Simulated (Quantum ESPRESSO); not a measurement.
## ZnS (F-43m): potentials for phonons

Wanted: the same phonon run on ZnS (F-43m) at several levels.

Main program and level: Quantum ESPRESSO 7.5; DFT LDA, scalar-relativistic, plane waves, JTH PAW pseudopotentials.

The database entry behind the starting cell differs from later determinations by our own check (about 0.1 % short), so it need not match the best structure at ambient conditions.

### Step 1. The structure

The structure is cubic, space group F-43m (No. 216). Conventional cell: a = 5.404 Å, b = 5.404 Å, c = 5.404 Å, α = 90.00°, β = 90.00°, γ = 90.00°. Nearest to Zn lie 4 S at 2.34 Å. Nearest to S lie 4 Zn at 2.34 Å. Farther neighbours and most contacts between anions are not listed.

### Step 2. A first look

Before anything dear is run, a loose run with smearing shows whether this is a metal and how far the cell is from rest.

Input file probe.in:

```
&CONTROL
  calculation = 'scf'
  prefix      = 'x'
  outdir      = './tmp'
  pseudo_dir  = './pseudo'
  tprnfor     = .true.
  tstress     = .true.
  verbosity   = 'high'
/
&SYSTEM
  ibrav       = 0
  nat         = 2
  ntyp        = 2
  ecutwfc     = 50.0
  ecutrho     = 250.0
  occupations = 'smearing'
  smearing    = 'gaussian'
  degauss     = 0.01
/
&ELECTRONS
  conv_thr         = 1.0d-07
  mixing_beta      = 0.7
  electron_maxstep = 100
/
ATOMIC_SPECIES
 Zn     65.3800  Zn.upf
 S      32.0600  S.upf
CELL_PARAMETERS angstrom
     0.000000000    2.702000000    2.702000000
     2.702000000    0.000000000    2.702000000
     2.702000000    2.702000000    0.000000000
ATOMIC_POSITIONS crystal
 Zn     0.250000000   0.250000000   0.250000000
 S      0.000000000   0.000000000   0.000000000
K_POINTS automatic
 6 6 6 0 0 0
```

Command:

```bash
$ OMP_NUM_THREADS=1 mpirun -n 4 pw.x -nk 4 -in probe.in > probe.out
```

The program printed:

```text
[banners, grids, parts of the stress and lines that vanish by symmetry left out]
Program PWSCF v.7.5
     file Zn.upf: wavefunction(s)  0S 0P 0P 3D 0D renormalized
     file S.upf: wavefunction(s)  3S 0S 3P 0P renormalized
[...]
kinetic-energy cutoff     =      50.0000  Ry
     charge density cutoff     =     250.0000  Ry
     scf convergence threshold =      1.0E-07
[...]
Exchange-correlation= SLA PW NOGX NOGC
                           (   1   4   0   0   0   0   0)
[...]
24 Sym. Ops. (no inversion) found
[...]
(     0          1          0      )
                  (     0          0          1      )
[...]
( -0.0000000  1.0000000  0.0000000 )
                  ( -0.0000000  0.0000000  1.0000000 )
[...]
(     1          0         -1      )
                  (     0          0         -1      )
[...]
(  0.0000000  1.0000000 -0.0000000 )
[...]
(     1         -1          0      )
                  (     0         -1          0      )
[...]
(  0.0000000 -0.0000000  1.0000000 )
                  (  0.0000000 -1.0000000  0.0000000 )
[...]
number of k points=    16  Gaussian smearing, width (Ry)=  0.0100
[...]
End of self-consistent calculation
[...]
the Fermi energy is     7.2219 ev
!    total energy              =    -302.44026147 Ry
[...]
convergence has been achieved in   8 iterations
[...]
atom    1 type  1   force =    -0.00000000    0.00000000    0.00000000
     atom    2 type  2   force =    -0.00000000    0.00000000    0.00000000
[...]
Total force =     0.000000     Total SCF correction =     0.000000
[...]
total   stress  (Ry/bohr**3)                   (kbar)     P=      -50.27
[...]
XML data file, charge density, pseudopotentials, collected wavefunctions

   JOB DONE.
```

The job ended after 3.5 s (4 MPI ranks of Arm Neoverse V1, shared host).

Numbers from this step:

```yaml
volume_per_atom: 19.73 Å³
pressure: -5.027 GPa
gap_on_the_k_mesh: 1.845 eV
```

A gap of 1.8 eV opens on this mesh, so the crystal is taken as an insulator; the start stands at -5.0 GPa.

### Step 3. Relaxing the cell and atoms

The relaxation runs at a cutoff a fifth above that of the response, since stress converges more slowly with the basis than frequencies do. Forces and stress are brought to rest with tight thresholds.

Input file relax.in:

```
&CONTROL
  calculation   = 'vc-relax'
  prefix        = 'x'
  outdir        = './tmp'
  pseudo_dir    = './pseudo'
  tprnfor       = .true.
  tstress       = .true.
  forc_conv_thr = 2.0d-05
  etot_conv_thr = 1.0d-07
  nstep         = 40
/
&SYSTEM
  ibrav       = 0
  nat         = 2
  ntyp        = 2
  ecutwfc     = 60
  ecutrho     = 300.0
  occupations = 'fixed'
  nbnd        = 11
/
&ELECTRONS
  conv_thr         = 1.0d-11
  mixing_beta      = 0.7
  electron_maxstep = 100
/
&IONS
/
&CELL
  press_conv_thr = 0.2
/
ATOMIC_SPECIES
 Zn     65.3800  Zn.upf
 S      32.0600  S.upf
CELL_PARAMETERS angstrom
     0.000000000    2.702000000    2.702000000
     2.702000000    0.000000000    2.702000000
     2.702000000    2.702000000    0.000000000
ATOMIC_POSITIONS crystal
 Zn     0.250000000   0.250000000   0.250000000
 S      0.000000000   0.000000000   0.000000000
K_POINTS automatic
 8 8 8 0 0 0
```

Command:

```bash
$ OMP_NUM_THREADS=1 mpirun -n 4 pw.x -nk 4 -in relax.in > relax.out
```

The program printed:

```text
[banners, grids, parts of the stress and lines that vanish by symmetry left out]
[banner, memory and clock lines left out]
Program PWSCF v.7.5

[...]
kinetic-energy cutoff     =      60.0000  Ry
     charge density cutoff     =     300.0000  Ry
     scf convergence threshold =      1.0E-11
[...]
energy convergence thresh.=      1.0E-07
     force convergence thresh. =      2.0E-05
     press convergence thresh. =      2.0E-01
     Exchange-correlation= SLA PW NOGX NOGC
                           (   1   4   0   0   0   0   0)
[...]
24 Sym. Ops. (no inversion) found
[...]
number of k points=    29
[...]
End of self-consistent calculation
[...]
highest occupied, lowest unoccupied level (ev):     6.1953    8.0423
!    total energy              =    -302.44067858 Ry
[...]
convergence has been achieved in  12 iterations
[...]
atom    1 type  1   force =     0.00000000    0.00000000   -0.00000000
     atom    2 type  2   force =    -0.00000000   -0.00000000    0.00000000
     Total force =     0.000000     Total SCF correction =     0.000000
[...]
total   stress  (Ry/bohr**3)                   (kbar)     P=      -47.17
[...]
number of bfgs steps    =   0
[...]
CELL_PARAMETERS (angstrom)
[...]
ATOMIC_POSITIONS (crystal)
Zn               0.2500000000        0.2500000000        0.2500000000
S                0.0000000000       -0.0000000000       -0.0000000000
[...]
New effective cutoffs (rho, wfc):  304.68   60.94
[...]
End of self-consistent calculation
[...]
highest occupied, lowest unoccupied level (ev):     6.5307    8.4837
!    total energy              =    -302.44236241 Ry
[...]
convergence has been achieved in  28 iterations
[...]
atom    1 type  1   force =     0.00000000   -0.00000000   -0.00000000
     atom    2 type  2   force =     0.00000000    0.00000000    0.00000000
     Total force =     0.000000     Total SCF correction =     0.000000
[...]
total   stress  (Ry/bohr**3)                   (kbar)     P=      -30.36
[...]
number of bfgs steps    =   1
[...]
CELL_PARAMETERS (angstrom)
[...]
ATOMIC_POSITIONS (crystal)
Zn               0.2500000000        0.2500000000        0.2500000000
S                0.0000000000       -0.0000000000       -0.0000000000
[...]
New effective cutoffs (rho, wfc):  312.21   62.45
[...]
End of self-consistent calculation
[...]
highest occupied, lowest unoccupied level (ev):     7.0567    9.1732
!    total energy              =    -302.44340097 Ry
[...]
convergence has been achieved in  29 iterations
[...]
atom    1 type  1   force =    -0.00000000   -0.00000000    0.00000000
     atom    2 type  2   force =     0.00000000   -0.00000000    0.00000000
     Total force =     0.000000     Total SCF correction =     0.000000
[...]
total   stress  (Ry/bohr**3)                   (kbar)     P=       -1.28
[...]
number of bfgs steps    =   2
[...]
CELL_PARAMETERS (angstrom)
[...]
ATOMIC_POSITIONS (crystal)
[...]
New effective cutoffs (rho, wfc):  312.54   62.52
[...]
End of self-consistent calculation
[...]
highest occupied, lowest unoccupied level (ev):     7.0800    9.2036
!    total energy              =    -302.44340255 Ry
[...]
convergence has been achieved in  29 iterations
[...]
atom    1 type  1   force =     0.00000000    0.00000000   -0.00000000
     atom    2 type  2   force =    -0.00000000    0.00000000   -0.00000000
     Total force =     0.000000     Total SCF correction =     0.000000
[...]
total   stress  (Ry/bohr**3)                   (kbar)     P=        0.10
[...]
number of bfgs steps    =   3
[...]
CELL_PARAMETERS (angstrom)
[...]
ATOMIC_POSITIONS (crystal)
[...]
New effective cutoffs (rho, wfc):  312.51   62.51
[...]
End of self-consistent calculation
[...]
highest occupied, lowest unoccupied level (ev):     7.0782    9.2013
!    total energy              =    -302.44340256 Ry
[...]
convergence has been achieved in  26 iterations
[...]
atom    1 type  1   force =    -0.00000000    0.00000000   -0.00000000
     atom    2 type  2   force =     0.00000000    0.00000000   -0.00000000
     Total force =     0.000000     Total SCF correction =     0.000000
[...]
total   stress  (Ry/bohr**3)                   (kbar)     P=       -0.00
[...]
bfgs converged in   5 scf cycles and   4 bfgs steps
[...]
End of BFGS Geometry Optimization
     Final enthalpy           =    -302.4434025593 Ry
     File ./tmp/x.bfgs deleted, as requested
[...]
CELL_PARAMETERS (angstrom)
[...]
ATOMIC_POSITIONS (crystal)
Zn               0.2500000000        0.2500000000        0.2500000000
S                0.0000000000       -0.0000000000       -0.0000000000
[...]
Final scf calculation at the relaxed structure.
[...]
kinetic-energy cutoff     =      60.0000  Ry
     charge density cutoff     =     300.0000  Ry
     scf convergence threshold =      1.0E-13
[...]
press convergence thresh. =      2.0E-01
     Exchange-correlation= SLA PW NOGX NOGC
                           (   1   4   0   0   0   0   0)
[...]
24 Sym. Ops. (no inversion) found
[...]
number of k points=    29
[...]
c_bands:  5 eigenvalues not converged
     c_bands:  1 eigenvalues not converged
     c_bands:  5 eigenvalues not converged
     c_bands:  5 eigenvalues not converged
     c_bands:  5 eigenvalues not converged
[...]
End of self-consistent calculation
[...]
highest occupied, lowest unoccupied level (ev):     7.0782    9.2013
!    total energy              =    -302.44333952 Ry
[...]
convergence has been achieved in  13 iterations
[...]
atom    1 type  1   force =     0.00000000   -0.00000000    0.00000000
     atom    2 type  2   force =    -0.00000000    0.00000000   -0.00000000
     Total force =     0.000000     Total SCF correction =     0.000000
[...]
total   stress  (Ry/bohr**3)                   (kbar)     P=       -0.08
[...]
XML data file, charge density, pseudopotentials, collected wavefunctions
```

Run time: 59 s. Hardware: 4 MPI ranks.

Relaxation path:

| step | energy less that of the first step (eV) | largest force (eV/Å) | pressure (GPa) | volume (Å³) |
| --- | --- | --- | --- | --- |
| 1 | 0.0000 | 0.0000 | -4.72 | 39.45 |
| 2 | -0.0229 | 0.0000 | -3.04 | 38.51 |
| 3 | -0.0370 | 0.0000 | -0.13 | 37.13 |
| 4 | -0.0371 | 0.0000 | 0.01 | 37.07 |
| 5 | -0.0371 | 0.0000 | 0.00 | 37.07 |
| 6 | -0.0362 | 0.0000 | -0.01 | 37.07 |

```
conventional cell, symmetrised  before  after  change
                         a (Å)   5.404  5.293  -2.1 %
                         b (Å)   5.404  5.293  -2.1 %
                         c (Å)   5.404  5.293  -2.1 %
              volume (Å³/atom)   19.73  18.54  -6.0 %
```

Final coordinates:

```cif
data_structure
_symmetry_space_group_name_H-M 'P 1'
_symmetry_Int_Tables_number 1
_cell_length_a 3.7428
_cell_length_b 3.7428
_cell_length_c 3.7428
_cell_angle_alpha 60.000
_cell_angle_beta 60.000
_cell_angle_gamma 60.000
_cell_volume 37.07
loop_
_atom_site_label
_atom_site_type_symbol
_atom_site_fract_x
_atom_site_fract_y
_atom_site_fract_z
_atom_site_occupancy
Zn1 Zn 0.25000 0.25000 0.25000 1
S2 S 0.00000 0.00000 0.00000 1
```

The last row of the table of steps is pw.x's closing run on a basis chosen anew for the final cell, so its energy can jump.

Read from the output:

```
volume per atom   : 18.54 Å³
pressure          : -0.008 GPa
gap on the k-mesh : 2.123 eV
```

The volume changes by -6.0 % from the cell with which this run began.

### Step 4. Self-consistent run for the response

Perturbation theory inherits every error of the wavefunctions, so the threshold is set near the limit of the arithmetic. With a gap, occupations are fixed, which also allows the response to an electric field.

Input file scf.in:

```
&CONTROL
  calculation = 'scf'
  prefix      = 'x'
  outdir      = './tmp'
  pseudo_dir  = './pseudo'
  tprnfor     = .true.
  tstress     = .true.
/
&SYSTEM
  ibrav       = 0
  nat         = 2
  ntyp        = 2
  ecutwfc     = 50.0
  ecutrho     = 250.0
  occupations = 'fixed'
  nbnd        = 11
/
&ELECTRONS
  conv_thr         = 1.0d-12
  mixing_beta      = 0.7
  electron_maxstep = 100
/
ATOMIC_SPECIES
 Zn     65.3800  Zn.upf
 S      32.0600  S.upf
CELL_PARAMETERS angstrom
     0.000000000    2.646557154    2.646557154
     2.646557154    0.000000000    2.646557154
     2.646557154    2.646557154    0.000000000
ATOMIC_POSITIONS crystal
 Zn     0.250000000   0.250000000   0.250000000
 S      0.000000000   0.000000000   0.000000000
K_POINTS automatic
 8 8 8 0 0 0
```

Command:

```bash
$ OMP_NUM_THREADS=1 mpirun -n 4 pw.x -nk 4 -in scf.in > scf.out
```

The program printed:

```text
[banners, grids, parts of the stress and lines that vanish by symmetry left out]
[banner, memory and clock lines left out]
Program PWSCF v.7.5

[...]
kinetic-energy cutoff     =      50.0000  Ry
     charge density cutoff     =     250.0000  Ry
     scf convergence threshold =      1.0E-12
[...]
Exchange-correlation= SLA PW NOGX NOGC
                           (   1   4   0   0   0   0   0)
[...]
24 Sym. Ops. (no inversion) found
[...]
number of k points=    29
[...]
End of self-consistent calculation
[...]
highest occupied, lowest unoccupied level (ev):     7.0783    9.2014
!    total energy              =    -302.44317407 Ry
[...]
convergence has been achieved in  15 iterations
[...]
atom    1 type  1   force =     0.00000000    0.00000000    0.00000000
     atom    2 type  2   force =    -0.00000000    0.00000000   -0.00000000
     Total force =     0.000000     Total SCF correction =     0.000000
[...]
total   stress  (Ry/bohr**3)                   (kbar)     P=        0.37
[...]
XML data file, charge density, pseudopotentials, collected wavefunctions
```

Elapsed: 5.1 s, on 4 MPI ranks; 20 s of CPU time.

Numbers from this step:

```
pressure : 0.037 GPa
```

The cell stands at 0.037 GPa, close enough for phonons.

(Continued in part 2 of 3.)

[Host names and launcher messages were left out of these logs when they were recorded.]

[Logs are printed without paths, hosts, clocks, repeated set-up lines and the standing remarks that a program may print on its own settings, such as how far it seeks lower states.]

[Hosts, paths, dates, database ids (printed as entryN), source tags and the programs' standing remarks are cut or masked in the printed files.]
